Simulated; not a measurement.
**V_Ga in GaN (P6_3mc), charge +1**

Aim: the structure, spin and electronic states of V_Ga in GaN (P6_3mc) with charge +1. The model is a cell of 72 host atoms with 1 Ga taken out.

Program: an electronic-structure code. Level of theory: plane-wave PAW DFT, r2SCAN and HSE06; relaxation and single points of a defect supercell at fixed charge in a uniform background. Results are calculated unless marked as measured.

**1. The starting structure**

The cell holds 71 atoms: 35 Ga and 36 N. Cell: a = 9.550 Å, b = 9.550 Å, c = 10.368 Å, α = 90.0°, β = 90.0°, γ = 120.0°. It derives from GaN (space group P6_3mc). Nearest the centre at fractional (0.444, 0.556, 0.500): N11 at 1.95 Å, N42 at 1.95 Å, N34 at 1.95 Å, N39 at 1.95 Å, Ga13 at 3.18 Å, Ga44 at 3.18 Å, Ga36 at 3.18 Å, Ga9 at 3.18 Å. The cell carries charge +1.

Coordinates:

```xyz
71
Lattice="9.5498 0.0000 0.0000 -4.7749 8.2704 0.0000 0.0000 0.0000 10.3677" Properties=species:S:1:pos:R:3 pbc="T T T"
Ga    1.5916    0.9189    2.5873
Ga    0.0000    1.8378    5.1792
N     1.5916    0.9189    4.5405
N     0.0000    1.8378    1.9486
Ga    1.5916    0.9189    7.7711
Ga    0.0000    1.8378   10.3630
N     1.5916    0.9189    9.7243
N     0.0000    1.8378    7.1324
Ga    0.0000    3.6757    2.5873
Ga   -1.5917    4.5947    5.1792
N     0.0000    3.6757    4.5405
N    -1.5917    4.5947    1.9486
Ga    0.0000    3.6757    7.7711
Ga   -1.5917    4.5947   10.3630
N     0.0000    3.6757    9.7243
N    -1.5917    4.5947    7.1324
Ga   -1.5917    6.4325    2.5873
Ga   -3.1833    7.3515    5.1792
N    -1.5917    6.4325    4.5405
N    -3.1833    7.3515    1.9486
Ga   -1.5917    6.4325    7.7711
Ga   -3.1833    7.3515   10.3630
N    -1.5917    6.4325    9.7243
N    -3.1833    7.3515    7.1324
Ga    4.7750    0.9189    2.5873
Ga    3.1832    1.8378    5.1792
N     4.7750    0.9189    4.5405
N     3.1832    1.8378    1.9486
Ga    4.7750    0.9189    7.7711
Ga    3.1832    1.8378   10.3630
N     4.7750    0.9189    9.7243
N     3.1832    1.8378    7.1324
Ga    3.1833    3.6757    2.5873
N     3.1833    3.6757    4.5405
N     1.5916    4.5947    1.9486
Ga    3.1833    3.6757    7.7711
Ga    1.5916    4.5947   10.3630
N     3.1833    3.6757    9.7243
N     1.5916    4.5947    7.1324
Ga    1.5917    6.4325    2.5873
Ga    0.0000    7.3515    5.1792
N     1.5917    6.4325    4.5405
N     0.0000    7.3515    1.9486
Ga    1.5917    6.4325    7.7711
Ga    0.0000    7.3515   10.3630
N     1.5917    6.4325    9.7243
N     0.0000    7.3515    7.1324
Ga    7.9582    0.9189    2.5873
Ga    6.3666    1.8378    5.1792
N     7.9582    0.9189    4.5405
N     6.3666    1.8378    1.9486
Ga    7.9582    0.9189    7.7711
Ga    6.3666    1.8378   10.3630
N     7.9582    0.9189    9.7243
N     6.3666    1.8378    7.1324
Ga    6.3666    3.6757    2.5873
Ga    4.7749    4.5947    5.1792
N     6.3666    3.6757    4.5405
N     4.7749    4.5947    1.9486
Ga    6.3666    3.6757    7.7711
Ga    4.7749    4.5947   10.3630
N     6.3666    3.6757    9.7243
N     4.7749    4.5947    7.1324
Ga    4.7749    6.4325    2.5873
Ga    3.1833    7.3515    5.1792
N     4.7749    6.4325    4.5405
N     3.1833    7.3515    1.9486
Ga    4.7749    6.4325    7.7711
Ga    3.1833    7.3515   10.3630
N     4.7749    6.4325    9.7243
N     3.1833    7.3515    7.1324
```

The host's dielectric constants go in as inputs: (5.83, 5.83, 6.02) for the electrons alone, (10.10, 10.10, 11.19) with the ions, computed on the host (DFPT, PBEsol).

The cell's shortest repeat is 9.5 Å.

The run is spin-polarised, with the moment locked to 2 μB.

**2. Geometry, r2SCAN**

Random displacements of about 0.05 Å break the site symmetry at the start, so that the relaxation can reach a distorted minimum if there is one. Forces are taken at one point at (¼, ¼, ¼). The cell holds 1 electron fewer than the neutral one, with a uniform background that keeps it neutral on the whole. The moment is locked at 2 μB to get this spin state; other moments, where tried, are runs of their own.

qp1_M2.relax/input.yaml reads:

```yaml
crystal:
  lattice:
    - [3.18327261, 0.0, 0.0]
    - [-1.5916363, 2.75679494, 0.0]
    - [0.0, 0.0, 5.18383173]
  atoms:
    - { symbol: Ga, position: [0.666667, 0.333333, 0.499106] }
    - { symbol: Ga, position: [0.333333, 0.666667, 0.999106] }
    - { symbol: "N", position: [0.666667, 0.333333, 0.875894] }
    - { symbol: "N", position: [0.333333, 0.666667, 0.375894] }
  supercell: [3, 3, 2]
  defects: [{ vacancy: 33 }]
total_charge: 1
basis:
  ecutwfc: 500
  xc_grid: 2
hamiltonian:
  xc: r2scan
  pseudopotentials: { kind: paw, paw: { folder: soft_1 } }
kpoints:
  mp_grid: { grid: [1, 1, 1], shift: [0.25, 0.25, 0.25] }
magnetization:
  spin_polarized: true
  initial_magnetization: 2
  spin_locking: { lock_magnetization: hard }
scf:
  occupations: { method: fixed }
  max_iter: 80
output:
  forces: true
  charged_corrections:
    epsilon: [5.83, 5.83, 6.02]
    static_epsilon: [10.1, 10.1, 11.19]
    defect_position: [0.444444, 0.555556, 0.499553]
relax:
  f_tol: 0.02
  max_steps: 60
  random_displacement: { amplitude: 0.05, seed: 3557 }
checkpoint:
  write: "../qp1_M2.relax.run"
  compress: false
  write_wavefunctions: true
  write_every: 100000
```

On the command line:

```
dft run input.yaml --threads 32 --pin off --max-ram 84787MiB --backend cuda --events-out ev --progress --plain --runs-dir out --max-vram 78GiB
```

Numbers of over 12 decimals in the logs are rounded to 6 here.

The program printed:

```text
[... repeated set-up lines and file paths are left out, and long positions are rounded to six places ...]
Warning: This run holds its total moment fixed (magnetization.spin_locking.lock_magnetization: hard) and mixes its density by anderson or broyden (scf.mixing.algorithm, typed or taken by auto). [...]
Engine: dft, aarch64-unknown-linux-gnu
Pseudopotentials: kind: paw
Pseudopotential: Ga, paw, valence charge 13, recommended cutoff 500 eV (meta_gga), soft_1/Ga.paw
Pseudopotential: N, paw, valence charge 5, recommended cutoff 500 eV (meta_gga), soft_1/N.paw
Functional definition: r2SCAN
  parameter k0 = 0.174
  parameter k1 = 0.065
  parameter a1 = 4.9479
  exchange = r2scan_x(k0 = k0, k1 = k1, a1 = a1)
  correlation = r2scan_c
[...]
Crystal: 71 atoms, lattice volume = 818.845 Å³
Basis set: ecut = 500 eV, 20899 PW (Γ), exchange–correlation on 144×144×160 points (8 copies of the dense FFT grid, shifted against one another)
Bands: 389, of which v1, the nominal top of the filled ones, is band 317 counted from 1 (316 counted from 0)
Symmetry: 1 space group operations
k-points: 1
Non-local potential: Ga, projectors of the file, l = 0: 2, l = 1: 2, l = 2: 3, l = 3: 1
Non-local potential: N, projectors of the file, l = 0: 2, l = 1: 2, l = 2: 1
PAW form: soft (Blöchl's): semilocal exchange-correlation on the pseudo side does not see the compensation charge
PAW frozen core: Ga, regenerated for the run's functional (the file was generated under x = pbe(κ = 0.804, μ = 0.219515), c = pbe(β = 0.066725))
PAW frozen core: N, regenerated for the run's functional (the file was generated under x = pbe(κ = 0.804, μ = 0.219515), c = pbe(β = 0.066725))
PAW one-centre angular grid: Ga, 590 points (default); XC on 160 Gauss nodes
PAW one-centre angular grid: N, 302 points (default); XC on 160 Gauss nodes
Initial density: superposition of atomic densities (chi_scale 0.1, normalization cell, long waves kept (reshape's long-wave potential 0.25 eV rms))
Starting moments: Σ|m| = 2 μB on 71 of 71 sites
Initial wavefunctions: pseudopotential atomic-orbital guess
[...]
Functional: x = r2scan, c = r2scan; τ floored in thin density (d = 2e-4 eV/Å³)
SCF iter   1: F=—  HF=-146579.009836 eV  |Δ(HF+E_count)|=         —  Δρ=6.36e-2 (↑5.84e-2 ↓6.36e-2)  dr2=9.60e1  dr2_τ=2.45e0  dr2_m=7.25e-1  M=2.000 μB ∫|m|=2.129 μB  Hψ=2051
preconditioner: auto → Resta (q_TF=auto, 2.614 Å⁻¹)  ε∞=4.3  [insulator: Δε(μ)=0.199 eV  Ē_g=17.941 eV  n_scr=236 (ndim 8)  ℏωp=32.7 eV  f_vac=0.001  ε∞_Penn≈4.3]
spin=Collinear: Resta preconditioning applied to the charge; magnetization (m = ρ↑ − ρ↓) channel mixes plain (no charge-response kernel on spin).
SCF iter   2: F=—  HF=-146563.867748 eV  |Δ(HF+E_count)|=    1.51e1  Δρ=3.87e-2 (↑3.87e-2 ↓3.87e-2)  dr2=3.57e1  dr2_τ=2.28e-1  dr2_m=7.30e-2  M=2.000 μB ∫|m|=2.573 μB  Hψ=1488  κ⁻¹=1.0e0(r=1)
[...]
SCF iter  15: F=-146560.948952 eV  HF=-146560.948951 eV  |Δ(HF+E_count)|=   7.02e-6  Δρ=1.56e-5 (↑1.48e-5 ↓1.56e-5)  dr2=5.83e-6  dr2_τ=3.60e-8  dr2_m=7.17e-8  M=2.000 μB ∫|m|=4.194 μB  Hψ=2054
SCF 1 converged in 15 iterations: F = -146560.948952 eV  dr2 = 5.83e-6
  greatest PAW one-centre occupation: 0.994 electrons in one spin orbital (limit 2), on the Ga atom at site 56 (counted from 0), in its partial waves of l = 2
relax step   1: F+E_penalty+E_count = -146560.94895213 eV  Δ(F+E_penalty+E_count) = +0.000e0 eV  max|allowed force component| = 1.611e0 eV/Å  Δτ_max = 0.0000 Å  (15 SCF iters, dr2 threshold 1.00e-5 eV, accepted)
[... the SCF cycles and remarks between the steps are left out from here to the last step ...]
relax step   2: F+E_penalty+E_count = -146562.65072973 eV  Δ(F+E_penalty+E_count) = -1.702e0 eV  max|allowed force component| = 8.997e-1 eV/Å  Δτ_max = 0.1953 Å  (8 SCF iters, dr2 threshold 1.00e-4 eV, accepted)
relax step   3: F+E_penalty+E_count = -146563.09487864 eV  Δ(F+E_penalty+E_count) = -4.441e-1 eV  max|allowed force component| = 1.051e-1 eV/Å  Δτ_max = 0.0901 Å  (8 SCF iters, dr2 threshold 5.06e-5 eV, accepted)
relax step   4: F+E_penalty+E_count = -146563.09777828 eV  Δ(F+E_penalty+E_count) = -2.900e-3 eV  max|allowed force component| = 6.039e-2 eV/Å  Δτ_max = 0.0105 Å  (8 SCF iters, dr2 threshold 6.91e-7 eV, accepted)
[...]
SCF 5 converged in 8 iterations: F = -146563.098645 eV  dr2 = 5.11e-8
relax step   5: F+E_penalty+E_count = -146563.09864538 eV  Δ(F+E_penalty+E_count) = -8.671e-4 eV  max|allowed force component| = 3.590e-3 eV/Å  Δτ_max = 0.0039 Å  (8 SCF iters, accepted)
[...]
iter 1 solved again at ethr=8.21e-12 eV; its pass at ethr=3.10e-3 eV (dr2=5.20e-8 eV) is discarded
SCF iter   1: F=—  HF=-146563.098645 eV  |Δ(HF+E_count)|=         —  Δρ=1.39e-6 (↑1.38e-6 ↓1.39e-6)  dr2=5.11e-8  dr2_τ=4.05e-10  dr2_m=4.01e-10  M=2.000 μB ∫|m|=4.286 μB  Hψ=2798
[...]
SCF iter   2: F=-146563.098645 eV  HF=-146563.098645 eV  |Δ(HF+E_count)|=   5.82e-8  Δρ=1.08e-6 (↑1.06e-6 ↓1.08e-6)  dr2=3.00e-8  dr2_τ=1.70e-10  dr2_m=3.61e-11  M=2.000 μB ∫|m|=4.286 μB  Hψ=1420
SCF 6 converged in 2 iterations: F = -146563.098645 eV  dr2 = 3.00e-8
[...]
NSCF: frozen V_eff on 1 k-points
the band table was solved once a step of the walk had ended and its energy, with any forces and stress, was formed, with the checks that follow a solve (2886 applications of the Hamiltonian). They found nothing against the state; [...]
SCF converged after 2 iterations
Stability not checked: this state was not tested for a lower state beside it, because the mixer in use, unlike msr1, does not test its closes by its own steps (another_mixer; see scf.mixing.algorithm and scf.lower_state_search)
Magnetization: 2.0000 μB (318.0000 up, 316.0000 down)
Absolute magnetization: 4.2953 μB (∫|ρ↑−ρ↓|, with the PAW one-centre terms)
Spin contamination: 0.9760 ħ² per cell (⟨S²⟩ above its minimum at these occupations)
Per-site moments (μB) at R_I (Å): [(0.000114037, 0.800650), (-0.000599957, 0.793940), (0.00195441, 0.794828), [... 6 left out ...]
Free energy (F): -146563.098645 eV
Harris-Foulkes:  -146563.098645 eV  (|F-HF|=5.73e-8)
Internal energy: -146563.098645 eV  (E = F + TS)
E sigma→0 (E₀):  -146563.098645 eV
Fermi energy:    8.801383 (↑ 8.794636, ↓ 8.801383) eV
--- Per-component energies (eV) ---
  E_band       = -721.307486
  E_kinetic    = 8524.716554
  E_local      = -52036.554735  (includes V_loc(G=0)·N_el)
  E_nonlocal   = -1817.542500
  E_hartree    = 32573.801679
  E_xc         = -4101.408394
  E_vxc        = -4965.650686  (∫ρ·V_xc dr)
  E_paw        = -75078.633342  (= ΣΔE_a)
  E_vpaw       = -15844.864606  (= ΣTr[D̂ρ^β])
  E_aug_tail   = 0.000807  (compensation charges beyond the density's cutoff)
  E_vtau       = 270.985609  (kinetic-family band-sum trace: ∫τ·v_τ [+ j·A + Jᵃ·Aᵃ] dr)
  E_ewald      = -54603.557094
  E_core_change = -23.921620  (= ΣΔE_core)
  E_smearing   = -0.000000  (= −TS)
  E_closure    = 0.000000  (closes the sum)
  E_deformation_potential = 17.724639  (in the stress; not in F)
  Σ components = -146563.098645   (vs F -146563.098645, Δ=0.00e0)
--- Forces (eV/Å), atoms counted from 1 ---
  atom   1  Ga    -0.00106740     0.00105922     0.00027833
  atom   2  Ga     0.00149462     0.00236085     0.00235585
  [... 4 atoms left out ...]
  [... 65 more lines of this table ...]
  max |Σ_I F_I| component: 1.08e-2 eV/Å
--- Charged-cell corrections in eV (Makov–Payne, q = +1.000 e, ε = [10.100, 10.100, 11.190]) ---
  F (periodic)     = -146563.098645  (uncorrected; the corrections below are reported, never added to it)
  E_corr1          = +0.209877  (monopole, q²α_M/2ε̄L, of the cell on which ε is isotropic)
  F Makov-Payne    = -146562.888768  (F + E_corr1; no measured alignment; for a localised charge, not one spread in a band: unchecked)
  no potential alignment in this run, which stands beside a crystal: run the host's input off dft write-host-input, and read the two finished runs by dft place-levels (neither reads a slab, a wire or a sheet, whose cell leaves a vacuum)
--- Band table (eV) ---
  k-point 0 ↑: bands = ["-7.5121", "-7.3250", "-7.2984", "-7.2157", "-7.1007", "-7.0394", "-6.9653", "-6.9077", "-6.8787", "-6.8091", [... rest cut ...]
  k-point 0 ↓: bands = ["-7.4522", "-7.2708", "-7.2233", "-7.1209", "-7.0227", "-6.9801", "-6.8992", "-6.8279", "-6.8212", "-6.7572", [... rest cut ...]
--- Relaxed structure (5 steps of the walk, 5 accepted, 0 SCFs on fresh bases) ---
  F+E_penalty+E_count = -146563.09864538 eV   max|allowed force component| = 3.590e-3 eV/Å
  atoms:
    - { symbol: Ga, position: [0.223718, 0.111298, 0.248762] }
    - { symbol: Ga, position: [0.110931, 0.217745, 0.501710] }
    [... 4 atoms left out ...]
  [... 65 more lines of this table ...]
```

Wall time 7.1 s (1 × NVIDIA GB200 with 32 threads of Arm Neoverse V2, shared host); peak memory 2.2 GiB; 26 s of CPU time.

The steps of the relaxation:

| step | energy less that of the first step (eV) | largest force component (eV/Å) |
| --- | --- | --- |
| 1 | 0.0000 | 1.6111 |
| 2 | -1.7018 | 0.8997 |
| 3 | -2.1459 | 0.1051 |
| 4 | -2.1488 | 0.0604 |
| 5 | -2.1497 | 0.0036 |

The atoms that moved most (Å, from the sites as typed, ahead of the random displacement, the mean shift of all atoms taken out):

| atom | dx | dy | dz | length |
| --- | --- | --- | --- | --- |
| N11 | -0.203 | -0.117 | -0.082 | 0.248 |
| N39 | 0.002 | 0.002 | 0.238 | 0.238 |
| N42 | -0.003 | 0.224 | -0.076 | 0.236 |
| N34 | 0.189 | -0.111 | -0.078 | 0.233 |
| Ga41 | -0.044 | 0.004 | 0.026 | 0.051 |
| Ga9 | 0.004 | -0.001 | -0.050 | 0.050 |
| Ga10 | -0.028 | 0.034 | 0.024 | 0.050 |
| Ga36 | 0.043 | -0.024 | 0.003 | 0.049 |

The largest force component ends at 0.0036 eV/Å, within the tolerance of 0.02 eV/Å. The energy fell by 2.15 eV, counted from the randomly displaced start.

Neighbours of the ideal centre at the end:

| atom | distance (Å) |
| --- | --- |
| N11 | 2.183 |
| N34 | 2.185 |
| N42 | 2.186 |
| N39 | 2.191 |
| Ga13 | 3.200 |
| Ga10 | 3.201 |
| Ga26 | 3.205 |
| Ga2 | 3.206 |
| Ga41 | 3.208 |
| Ga9 | 3.211 |
| Ga36 | 3.212 |
| Ga44 | 3.214 |
| Ga40 | 3.217 |
| Ga57 | 3.218 |
| Ga65 | 3.220 |
| Ga33 | 3.224 |

(Continued in part 2 of 2.)

[Logs are printed without paths, hosts, clocks, repeated set-up lines and the standing remarks that a program may print on its own settings, such as how far it seeks lower states.]

[Hosts, paths, dates, database ids (printed as entryN), source tags and the programs' standing remarks are cut or masked in the printed files.]

[A defect's name tells the site on which it was built; relaxed atoms can leave that site.]

[For some hosts the program warned that the k-mesh of the response run may be too coarse for force constants and the static dielectric constant; such warnings are not shown here.]
